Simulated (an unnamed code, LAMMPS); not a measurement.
## Gaps and forces of Al2O3 with crystalline order left by the classical run (155 atoms) up the ladder of functionals

Wanted: a ladder of functionals for Al2O3 with crystalline order left by the classical run (155 atoms) at one geometry.

Program: the unnamed code. Level of theory: Kohn-Sham DFT, PBE, PAW (set soft_2), plane waves. Results are calculated unless marked as measured.

Measured values to set the calculation against. The mean number of oxygen atoms around aluminium in anodized alumina glass was determined from the peak areas of a solid-state aluminium NMR spectrum (“Structure of alumina glass”, 2022, PMC8752723): number of O about Al 4.73.

Report form: the programs' logs are mostly left out.

## Step 1: Starting point

The cell holds 155 atoms: 62 Al and 93 O. Its edges and angles: a = 11.604 Å, b = 11.604 Å, c = 11.604 Å, α = 90.0°, β = 90.0°, γ = 90.0°. 155 atoms (62 Al, 93 O) placed at random at 3.36 g/cm³, melted at 5000 K for 10 ps at fixed volume with the Morse and Coulomb pair potential with partial charges (Pedone, Malavasi, Menziani, Cormack and Segre, J. Phys. Chem. B 110, 11780 (2006)). Quenched from 5000 K to 300 K at 20 K/ps and fixed volume, held 5 ps, then minimised at fixed cell.

Limits known from the start: The quench rate of 20 K/ps is many orders above laboratory rates, so the cell is likely richer in defects and strain than a real sample. The network of bonds at the start is that of the classical potential that made the cell, and needn't be the one that DFT or experiment would give. Sampling is at Γ alone, for a cell whose shortest periodic width is 12 Å.

## Step 2: The classical run that made the cell

A classical potential supplies the starting structure, since it reaches far longer times than DFT.

This step: classical MD, Morse and Coulomb pair potential with partial charges (Pedone, Malavasi, Menziani, Cormack and Segre, J. Phys. Chem. B 110, 11780 (2006)) (LAMMPS 22 Jul 2025 - Update 4).

File in.lmp:

```
# melt-quench of Al62O93
units metal
atom_style charge
boundary p p p
region box block 0 11.6041 0 11.6041 0 11.6041
create_box 2 box
mass 1 26.9815   # Al
mass 2 15.9990   # O
create_atoms 1 random 62 207889 NULL overlap 1.5 maxtry 2000
create_atoms 2 random 93 207896 NULL overlap 1.5 maxtry 2000
pair_style hybrid/overlay pedone 5.5 coul/long 8.0
pair_coeff * * coul/long
pair_coeff 1 2 pedone 0.361581 1.900442 2.164818 0.9   # Al-O
pair_coeff 2 2 pedone 0.042395 1.379316 3.618701 22   # O-O
set type 1 charge 1.8
set type 2 charge -1.2
kspace_style pppm 1.0e-4
neigh_modify delay 0 every 1 check yes
thermo_style custom step time temp pe press density
thermo_modify norm yes
timestep 0.002
thermo 100
min_style cg
minimize 1e-4 1e-4 200 2000
reset_timestep 0
velocity all create 5000 207890 mom yes dist gaussian
fix lim all nve/limit 0.05
fix lan all langevin 5000 5000 0.2 207891 zero yes
thermo 500
run 1000 post no
unfix lim
unfix lan
thermo 833
fix md all nvt temp 5000 5000 0.2
run 5000 post no
unfix md
thermo 11750
fix md all nvt temp 5000 300 0.2
run 117500 post no
unfix md
thermo 1250
fix md all nvt temp 300 300 0.2
run 2500 post no
unfix md
thermo 100
min_style cg
minimize 0 1e-3 2000 20000
write_dump all custom glass.dump id type xs ys zs modify sort id
```

On the command line:

```sh
> lmp -in in.lmp -log none -nocite
```

## Step 3: Plane-wave single point

This run is the reference for what follows, at a cutoff of 420 eV.

File input.yaml:

```yaml
crystal:
  lattice:
    - [11.6041, 0.0, 0.0]
    - [0.0, 11.6041, 0.0]
    - [0.0, 0.0, 11.6041]
  atoms:
    - { symbol: Al, position: [0.65499, 0.2939, 0.50163] }
    - { symbol: Al, position: [0.72357, 0.22273, 0.01758] }
    - { symbol: Al, position: [0.77202, 0.03779, 0.86618] }
    - { symbol: Al, position: [0.65736, 0.97354, 0.11189] }
    - { symbol: Al, position: [0.00908, 0.39387, 0.57835] }
    - { symbol: Al, position: [0.48205, 0.50672, 0.70734] }
    - { symbol: Al, position: [0.48673, 0.23284, 0.91953] }
    - { symbol: Al, position: [0.20288, 0.84809, 0.97004] }
    - { symbol: Al, position: [0.17599, 0.29775, 0.24795] }
    - { symbol: Al, position: [0.01322, 0.87108, 0.48796] }
    - { symbol: Al, position: [0.96584, 0.10639, 0.17744] }
    - { symbol: Al, position: [0.76277, 0.01977, 0.61092] }
    - { symbol: Al, position: [0.99412, 0.94558, 0.7825] }
    - { symbol: Al, position: [0.26401, 0.38502, 0.64823] }
    - { symbol: Al, position: [0.28947, 0.0911, 0.81997] }
    - { symbol: Al, position: [0.37488, 0.99455, 0.56854] }
    - { symbol: Al, position: [0.21413, 0.84328, 0.69023] }
    - { symbol: Al, position: [0.41101, 0.98545, 0.03117] }
    - { symbol: Al, position: [0.88511, 0.67472, 0.38338] }
    - { symbol: Al, position: [0.0941, 0.44347, 0.8922] }
    - { symbol: Al, position: [0.43076, 0.75844, 0.89297] }
    - { symbol: Al, position: [0.84615, 0.25706, 0.71993] }
    - { symbol: Al, position: [0.92353, 0.16142, 0.45703] }
    - { symbol: Al, position: [0.47176, 0.49833, 0.96088] }
    - { symbol: Al, position: [0.61604, 0.86978, 0.47794] }
    - { symbol: Al, position: [0.48096, 0.22514, 0.17716] }
    - { symbol: Al, position: [0.04834, 0.51472, 0.23071] }
    - { symbol: Al, position: [0.47532, 0.22754, 0.67135] }
    - { symbol: Al, position: [0.70596, 0.5511, 0.55415] }
    - { symbol: Al, position: [0.23774, 0.50114, 0.42482] }
    - { symbol: Al, position: [0.44422, 0.73765, 0.60638] }
    - { symbol: Al, position: [0.64992, 0.66316, 0.82775] }
    [... 117 atom lines left out ...]
    - { symbol: O, position: [0.626, 0.28127, 0.91226] }
    - { symbol: O, position: [0.9591, 0.50265, 0.1029] }
    - { symbol: O, position: [0.51918, 0.32912, 0.44228] }
    - { symbol: O, position: [0.55922, 0.51347, 0.57315] }
    - { symbol: O, position: [0.67862, 0.01951, 0.74731] }
    - { symbol: O, position: [0.83589, 0.17147, 0.84077] }
kpoints:
  mp_grid: { grid: [1, 1, 1] }
hamiltonian:
  xc: pbe
scf:
  occupations: { method: fixed }
output:
  forces: true
  stress: true
  populations: true
  dos:
    method: { smearing: { sigma: 0.08 } }
    de: 0.1
    projected: { site_lists: { Al: [Al], O: [O] } }
  eigenvalues: true
  write_density: true
  write_potential: true
  volumetric_format: npy
```

On the command line:

```sh
> dft run input.yaml --threads 4 --pin off --max-ram 8192MiB --backend cpu --events-out ev --progress --plain --runs-dir out
```

It took 45 s on 4 threads of Arm Neoverse V1, shared host; peak memory 2.3 GiB.

Read from the output:

```
free energy                                      : -86307.1051 eV
free energy per atom                             : -556.8200 eV/atom
SCF cycles                                       : 9
pressure                                         : 1.652 GPa
r.m.s. force component                           : 0.4072 eV/Å
longest force                                    : 1.614 eV/Å
Fermi energy                                     : 6.488 eV
gap (highest filled to lowest empty level) : 3.58 eV
spilling of the projection                       : 0.008177
```

The r.m.s. force component of 0.41 eV/Å and the pressure of 1.7 GPa set the scale for the differences below.

## Step 4: Functional HSE06

HSE06 mixes in a quarter of exact exchange at short range, which counters self-interaction, at a higher cost.

This step: Kohn-Sham DFT, HSE06, PAW (set soft_2), plane waves (unnamed code).

input.yaml, as its differences from that of step 3:

```diff
@@ -10,3 +10,3 @@
 hamiltonian:
-  xc: pbe
+  xc: hse06
 scf:
@@ -22,4 +22 @@
   eigenvalues: true
-  write_density: true
-  write_potential: true
-  volumetric_format: npy
```

Wall time 10 min (4 threads); peak memory 6.5 GiB; 40 min of CPU time.

The program notes that the exchange threshold is loose for the stress and the SCF threshold is loose for the stress.

Forces differ from the reference by 83 meV/Å r.m.s., 20 % of their size; the pressure by -6.5 GPa and the gap by +1.7 eV. It took 10 min and 15 cycles; the reference's time can't be set against it, since the two runs asked for unlike analyses.

The run gave:

```yaml
free_energy: -86324.5819 eV
free_energy_per_atom: -556.9328 eV/atom
scf_cycles: 15
pressure: -4.861 GPa
r_m_s_force_component: 0.3959 eV/Å
longest_force: 1.518 eV/Å
fermi_energy: 5.233 eV
spacing_of_highest_filled_and_lowest_empty_level: 5.31 eV
spilling_of_the_projection: 0.008595
```

Length of the force by element and coordination:

```csv
element,coordination,atoms,mean length of the force (eV/Å),spread,least,most
Al,all,62,0.544,0.234,0.151,1.27
Al,4,37,0.543,0.226,0.151,1.05
Al,5,21,0.546,0.255,0.234,1.27
Al,6,4,0.541,0.186,0.293,0.814
O,all,93,0.684,0.287,0.0302,1.52
O,2,9,0.797,0.224,0.362,1.07
O,3,77,0.651,0.273,0.0302,1.25
O,4,7,0.897,0.369,0.32,1.52
```

Löwdin charges by element and coordination (they lack the spilled electrons, 0.041 e an atom on average):

```csv
element,coordination,atoms,mean charge (e),spread,least,most
Al,all,62,1.39,0.0331,1.31,1.46
Al,4,37,1.41,0.0168,1.38,1.46
Al,5,21,1.36,0.0236,1.32,1.41
Al,6,4,1.33,0.0119,1.31,1.34
O,all,93,-0.857,0.0161,-0.902,-0.825
O,2,9,-0.885,0.0115,-0.902,-0.871
O,3,77,-0.856,0.0127,-0.886,-0.825
O,4,7,-0.836,0.008,-0.851,-0.827
```

States in the cell by windows of 1 eV, zero at the Fermi level; the larger projections on atomic orbitals stand beside the total:

```csv
from (eV),to (eV),total,O p,Al p
-18,-17,14.7,0.1,1.9
-17,-8,0.0,0.0,0.0
-8,-7,17.2,13.0,1.1
-7,-6,58.9,44.8,4.6
-6,-5,74.3,58.0,10.2
-5,-4,76.3,63.1,9.2
-4,-3,91.6,80.7,7.6
-3,-2,98.6,91.4,4.4
-2,-1,93.5,89.3,2.1
-1,0,45.8,44.2,0.7
0,1,1.6,1.6,0.0
1,5,0.0,0.0,0.0
```

The curve was stored every 0.100 eV, coarse against its broadening of 0.08 eV, so these counts are rough.

With fixed occupations the program's Fermi level is the highest filled level; weight inside the gap is the broadening of levels at its edges.

Between -21 and -18 eV lie 171 more states.

The levels nearest the highest filled one (over half full), pooled over k-points and spins:

```csv
level less the highest filled one (eV),occupation
-0.473,2
-0.369,2
-0.345,2
-0.245,2
-0.194,2
0,2
5.31,0
6.97,0
7.14,0
7.24,0
7.37,0
7.49,0
```

## Step 5: Functional r2SCAN (500 eV)

The meta-GGA r2SCAN uses the kinetic energy density as well as the density and its gradient. Besides, the cutoff goes from 420 to 500 eV.

This step: Kohn-Sham DFT, r2SCAN, PAW (set soft_2), plane waves (unnamed code).

input.yaml, as its differences from that of step 4:

```diff
@@ -10,3 +10,3 @@
 hamiltonian:
-  xc: hse06
+  xc: r2scan
 scf:
```

Elapsed: 85 s, on 4 threads; peak memory 4.7 GiB; 5.5 min of CPU time.

Forces differ from the reference by 64 meV/Å r.m.s., 16 % of their size; the pressure by -6.0 GPa and the gap by +0.73 eV. It took 85 s and 9 cycles; the reference's time can't be set against it, since the two runs asked for unlike analyses.

## Step 6: Functional LDA

LDA has no gradient correction and tends to overbind.

This step: Kohn-Sham DFT, LDA, PAW (set soft_2), plane waves (unnamed code).

input.yaml, as its differences from that of step 5:

```diff
@@ -10,3 +10,3 @@
 hamiltonian:
-  xc: r2scan
+  xc: lda
 scf:
```

It took 37 s on 4 threads; peak memory 2.1 GiB.

Forces differ from the reference by 84 meV/Å r.m.s., 21 % of their size; the pressure by -9.9 GPa and the gap by -0.084 eV.

## Step 7: Functional PBE0

PBE0 mixes in a quarter of exact exchange at all ranges.

This step: Kohn-Sham DFT, PBE0, PAW (set soft_2), plane waves (unnamed code).

input.yaml, as its differences from that of step 6:

```diff
@@ -10,3 +10,3 @@
 hamiltonian:
-  xc: lda
+  xc: pbe0
 scf:
```

Elapsed: 10 min, on 4 threads; peak memory 6.5 GiB.

Forces differ from the reference by 82 meV/Å r.m.s., 20 % of their size; the pressure by -6.6 GPa and the gap by +2.5 eV. It took 10 min and 16 cycles; the reference's time can't be set against it, since the two runs asked for unlike analyses.

## Step 8: Functional PBEsol

PBEsol restores the gradient expansion of exchange for slowly varying densities and usually gives shorter bonds in solids than PBE.

This step: Kohn-Sham DFT, PBEsol, PAW (set soft_2), plane waves (unnamed code).

input.yaml, as its differences from that of step 7:

```diff
@@ -10,3 +10,3 @@
 hamiltonian:
-  xc: pbe0
+  xc: pbesol
 scf:
```

It took 38 s on 4 threads; peak memory 2.3 GiB.

Forces differ from the reference by 24 meV/Å r.m.s., 6.0 % of their size; the pressure by -4.3 GPa and the gap by -0.098 eV.

## Step 9: Another try, on a changed input

A doubtful change is made on purpose, to see how the program answers.

This step: Kohn-Sham DFT, PBE, PAW (set soft_2), plane waves (unnamed code).

input.yaml, the sections that differ from step 8:

```yaml
hamiltonian:
  xc: pbe
scf:
  occupations: { method: fixed }
  max_iter: 60
output:
  forces: true
magnetization:
  spin_polarized: true
  initial_magnetization: 1
# crystal, kpoints: as in step 8
```

The job ended after 0.05 s (4 threads; peak memory 0.069 GiB).

The run ended with an error.

The program's message: “Error: inconsistent input (scf.occupations.method, magnetization): a σ = 0 step fill (method: fixed, or a smearing width below the step floor) with no hard lock on the total moment puts the same N_el/ …”

The fault in the input: an impossible spin (magnetization.initial_magnetization = 1 and magnetization.spin_polarized = true). The fix is to take out magnetization.initial_magnetization and take out magnetization.spin_polarized.

## Step 10: Changed: hamiltonian.xc = "lda"

LDA has no gradient correction and tends to overbind. Changed here: hamiltonian.xc = "lda".

This step: Kohn-Sham DFT, LDA, PAW (set soft_2), plane waves (unnamed code).

input.yaml, the sections that differ from step 9:

```yaml
hamiltonian:
  xc: lda
scf:
  occupations: { method: fixed }
output:
  forces: true
  stress: true
  populations: true
  dos:
    method: { smearing: { sigma: 0.08 } }
    de: 0.1
    projected: { site_lists: { Al: [Al], O: [O] } }
  eigenvalues: true
# crystal, kpoints: as in step 9
# magnetization: removed
```

The job ended after 37 s (4 threads; peak memory 2.1 GiB; 2.4 min of CPU time).

Forces differ from the reference by 84 meV/Å r.m.s., 21 % of their size; the pressure by -9.9 GPa and the gap by -0.084 eV.

## Step 11: What each setting buys

Differences are against the plane-wave reference (Kohn-Sham DFT, PBE, PAW (set soft_2), plane waves), whose r.m.s. force component is 0.407 eV/Å. Times are for 4 threads of Arm Neoverse V1, shared host. The reference's time includes grids, which some other runs skip.

```csv
run,"Δ force, r.m.s. (meV/Å)",share of r.m.s. force (%),Δ pressure (GPa),Δ gap (eV),cycles,time,host memory (GiB)
reference,-,-,-,-,9,45 s,2.3
functional HSE06,82.5,20.3,-6.51,1.73,15,10 min,6.5
functional r2SCAN (500 eV),63.6,15.6,-6.02,0.735,9,85 s,4.7
functional LDA,84.3,20.7,-9.86,-0.0836,9,37 s,2.1
functional PBE0,82.4,20.2,-6.59,2.48,16,10 min,6.5
functional PBEsol,24.3,5.98,-4.26,-0.0984,9,38 s,2.3
hamiltonian.xc = "lda",84.3,20.7,-9.86,-0.0836,9,37 s,2.1
```

## Step 12: What the reference run shows

With the settings judged, the reference run is read for its physics.

Neighbours are counted within 2.27 Å (O-Al).

Length of the force by element and coordination:

```csv
element,coordination,atoms,mean length of the force (eV/Å),spread,least,most
Al,all,62,0.507,0.210,0.161,1.22
Al,4,37,0.499,0.199,0.161,1.02
Al,5,21,0.519,0.231,0.265,1.22
Al,6,4,0.519,0.192,0.297,0.803
O,all,93,0.733,0.303,0.0715,1.61
O,2,9,0.986,0.277,0.429,1.32
O,3,77,0.686,0.275,0.0715,1.29
O,4,7,0.914,0.382,0.396,1.61
```

Löwdin charges by element and coordination (they lack the spilled electrons, 0.039 e an atom on average):

```csv
element,coordination,atoms,mean charge (e),spread,least,most
Al,all,62,1.34,0.0323,1.26,1.40
Al,4,37,1.36,0.0174,1.33,1.40
Al,5,21,1.31,0.0229,1.27,1.36
Al,6,4,1.28,0.012,1.26,1.29
O,all,93,-0.825,0.0159,-0.866,-0.792
O,2,9,-0.848,0.0117,-0.866,-0.833
O,3,77,-0.825,0.0136,-0.855,-0.792
O,4,7,-0.805,0.0076,-0.820,-0.797
```

Density of states as counts of states in windows of 1 eV (from the Fermi level), total and the larger projections:

```csv
from (eV),to (eV),total,O p,Al p,O s
-18,-17,87.2,0.3,14.6,69.2
-17,-16,35.0,0.2,4.6,29.3
-16,-15,1.6,0.0,0.2,1.4
-15,-8,0.0,0.0,0.0,0.0
-8,-7,3.7,2.7,0.2,0.0
-7,-6,56.4,42.1,4.0,1.1
-6,-5,70.9,54.1,9.2,1.8
-5,-4,80.0,64.5,10.7,1.8
-4,-3,95.8,83.1,8.9,1.4
-3,-2,100.8,92.6,5.1,1.0
-2,-1,99.6,94.8,2.5,0.6
-1,0,49.2,47.5,0.8,0.2
0,1,1.6,1.5,0.0,0.0
1,3,0.0,0.0,0.0,0.0
3,4,2.0,0.0,0.1,0.7
4,5,0.0,0.0,0.0,0.0
```

The curve was stored every 0.10 eV, coarse against its broadening of 0.08 eV, so these counts are rough.

With fixed occupations the program's Fermi level is the highest filled level; weight inside the gap is the broadening of levels at its edges.

Between -20 and -18 eV lie 62 more states.

The levels nearest the highest filled one (over half full), pooled over k-points and spins:

```csv
level less the highest filled one (eV),occupation
-0.451,2
-0.366,2
-0.320,2
-0.229,2
-0.198,2
0,2
3.58,0
5.19,0
5.35,0
5.45,0
5.56,0
5.69,0
```

Valence density in the ac plane at fractional y = 0.225, with atoms of Al and O within 0.2 Å of it. It is the smooth field of the valence electrons, not physical close to the nuclei.

Ten steps, logarithmic in the rise over the least value, from '0' (0.0 e/Å³) to '9' (6.2 e/Å³), each cell a mean:
```
332223454321123322234442111110012
332236898521121111356653222221112
222246998531123212356642124553212
111135776421245432233321135765311
111112332111355532100000135664211
221111221101245432100000023333222
543223554311123222233321011111234
653236898521111112467742112222346
543246898521122113589863123443334
222234665311234323467652124554222
111112222111344322234431123443211
222110000001344321112222111222222
221100112211222222112344321112333
210002356542101222223678642112332
100013689863112222124799852123321
000013699863223332113688742234431
000012466532123443111345422345431
111112233210123332112222101233321
232222333210112222245553211222212
332223577531111002468975324554322
222124799852112112479985335887532
111014799742123332346764346898531
111112455421124432123332135676421
222111233211134432112220012332111
```
Columns run along a (11.6 Å), rows up along c (11.6 Å). Atoms in or near the plane, at fractional coordinates: Al at (0.72, 0.02), Al at (0.49, 0.92), Al at (0.48, 0.18), Al at (0.48, 0.67), Al at (0.39, 0.42), Al at (0.76, 0.25), O at (0.22, 0.90), O at (0.69, 0.38), O at (0.22, 0.65), O at (0.24, 0.12), O at (0.25, 0.36).

(Part 1 of 2 ends here.)

[Logs are printed without paths, hosts, clocks, repeated set-up lines and the standing remarks that a program may print on its own settings, such as how far it seeks lower states.]

[Hosts, paths, dates, database ids (printed as entryN), source tags and the programs' standing remarks are cut or masked in the printed files.]
